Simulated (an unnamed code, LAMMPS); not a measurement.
# Amorphous Hg32S32 (64 atoms), the geometry as built

64 atoms (32 Hg, 32 S) placed at random at 7.5 g/cm³, melted at 2500 K for 10 ps at fixed volume with the Stillinger-Weber II-VI potential (Zhou et al., Phys. Rev. B 88, 085309 (2013)). Quenched from 2500 K to 500 K at 20 K/ps and fixed volume, held 5 ps.

Geometry: the geometry as built. Computed with the unnamed code: Kohn-Sham DFT, PBE, PAW (set soft_2, large core), plane waves; cutoff 420 eV, Γ point, gaussian smearing of 0.025 eV; density 7.50 g/cm³.

Cell vectors (Å):

```
11.813 0.000 0.000
0.000 11.813 0.000
0.000 0.000 11.813
```

Positions in Å, forces in eV/Å:

```tsv
atom	x	y	z	fx	fy	fz
Hg1	10.183	0.906	3.923	0.445	-0.507	0.343
Hg2	11.426	0.687	7.753	0.261	0.157	-0.366
Hg3	5.048	1.292	9.930	-0.089	0.200	-0.003
Hg4	8.579	5.010	3.644	-0.541	0.781	-0.044
Hg5	10.513	3.972	6.477	-0.510	-0.624	-0.038
Hg6	0.787	9.521	9.140	0.556	-0.150	0.122
Hg7	11.157	3.908	1.036	-0.026	0.557	-0.822
Hg8	6.588	5.861	0.185	-0.227	0.380	-0.114
Hg9	5.643	9.057	9.886	0.106	0.082	0.347
Hg10	2.680	6.696	0.148	0.726	0.157	-0.342
Hg11	0.733	6.483	3.725	0.137	0.033	0.352
Hg12	5.408	4.892	8.796	0.118	0.172	-0.038
Hg13	10.541	9.019	4.665	0.278	0.105	0.115
Hg14	1.790	0.108	4.281	0.554	-0.006	0.259
Hg15	7.585	9.009	3.053	-0.294	-0.707	-0.102
Hg16	10.630	8.217	0.776	-0.869	0.308	-0.265
Hg17	0.487	0.009	0.942	0.197	0.157	0.064
Hg18	8.382	3.469	9.903	0.655	0.120	-0.730
Hg19	1.700	3.095	9.675	-0.312	-0.353	0.116
Hg20	2.589	4.798	6.690	0.227	0.462	-0.708
Hg21	0.087	6.482	9.891	-0.584	-0.345	-0.092
Hg22	2.782	8.130	5.227	-0.211	0.090	-0.376
Hg23	5.839	7.005	5.650	0.212	0.393	0.058
Hg24	4.075	10.826	7.538	-0.025	0.307	-0.460
Hg25	9.247	7.133	7.507	-0.385	0.052	0.251
Hg26	3.735	2.450	0.858	-0.446	0.170	-0.359
Hg27	4.432	4.862	3.254	0.029	0.518	-0.091
Hg28	5.122	2.219	5.527	0.321	-0.092	0.450
Hg29	8.663	10.866	10.361	0.257	-0.412	0.183
Hg30	7.614	1.695	1.427	0.289	0.024	-0.403
Hg31	5.455	11.797	2.749	-0.510	-0.551	-0.008
Hg32	8.295	11.284	6.810	-0.097	-0.184	-0.281
S33	6.563	11.416	8.812	-0.760	-0.617	0.270
S34	4.679	6.968	1.634	0.013	-0.346	0.321
S35	0.264	2.002	5.382	-1.001	0.018	0.848
S36	11.712	2.076	11.273	0.295	-0.369	0.435
S37	4.995	9.816	0.565	-0.120	0.737	-0.173
S38	3.467	4.478	10.789	-0.012	-0.446	0.653
S39	9.562	2.987	2.697	-0.631	-0.709	-0.429
S40	7.740	10.882	1.031	-0.180	0.226	0.429
S41	8.171	4.681	7.538	0.584	-0.267	-0.045
S42	7.924	8.773	5.773	-0.117	-0.339	-0.297
S43	2.966	0.120	11.672	0.388	-0.065	0.112
S44	3.948	2.803	7.712	1.128	0.255	0.347
S45	6.500	4.478	4.986	-0.781	0.065	-0.332
S46	9.572	5.330	11.027	0.788	-0.232	0.382
S47	7.027	7.003	9.663	-0.518	-0.553	0.080
S48	3.122	8.352	9.986	-1.289	0.344	-0.231
S49	0.507	4.741	8.021	0.149	0.128	0.973
S50	0.459	6.381	1.064	-0.318	-0.433	0.682
S51	10.481	10.502	2.359	0.576	0.057	-0.005
S52	10.822	9.895	7.210	-0.479	0.163	-0.252
S53	4.759	9.108	3.798	0.154	-0.514	-0.255
S54	6.413	3.166	11.412	-0.260	-0.599	0.731
S55	1.809	10.325	6.199	0.644	-0.125	-0.171
S56	9.662	1.242	9.552	0.125	-0.130	-0.712
S57	2.184	0.481	8.763	-0.811	-0.446	0.345
S58	9.798	8.464	9.930	0.404	0.811	0.549
S59	5.740	11.543	5.517	0.496	0.517	-0.100
S60	8.371	6.751	1.749	0.179	0.814	0.616
S61	2.003	4.315	4.238	0.507	0.166	-0.175
S62	3.510	1.836	3.414	0.272	-0.379	-0.713
S63	4.096	6.744	7.500	-0.274	0.265	-0.658
S64	10.266	6.161	5.141	0.608	0.712	-0.241
```

The quench rate of 20 K/ps is many orders above laboratory rates, so the cell is likely richer in defects and strain than a real sample. The force components of 0.43 eV/Å r.m.s. hold both thermal displacement and the mismatch between the potential that made the cell and DFT. The network of bonds at the start is that of the classical potential that made the cell, and needn't be the one that DFT or experiment would give. Only the Γ point is sampled, in a cell whose shortest periodic width is 12 Å.

The r.m.s. force component is 0.431 eV/Å; the longest force, 1.35 eV/Å, acts on S48.

The run (unnamed code, SCF, PBE, HgS, 64 atoms, k-mesh 1×1×1, cutoff 420 eV) took 17 s on 4 threads of Arm Neoverse V2, shared host.

[Logs are printed without paths, hosts, clocks, repeated set-up lines and the standing remarks that a program may print on its own settings, such as how far it seeks lower states.]

[Hosts, paths, dates, database ids (printed as entryN), source tags and the programs' standing remarks are cut or masked in the printed files.]
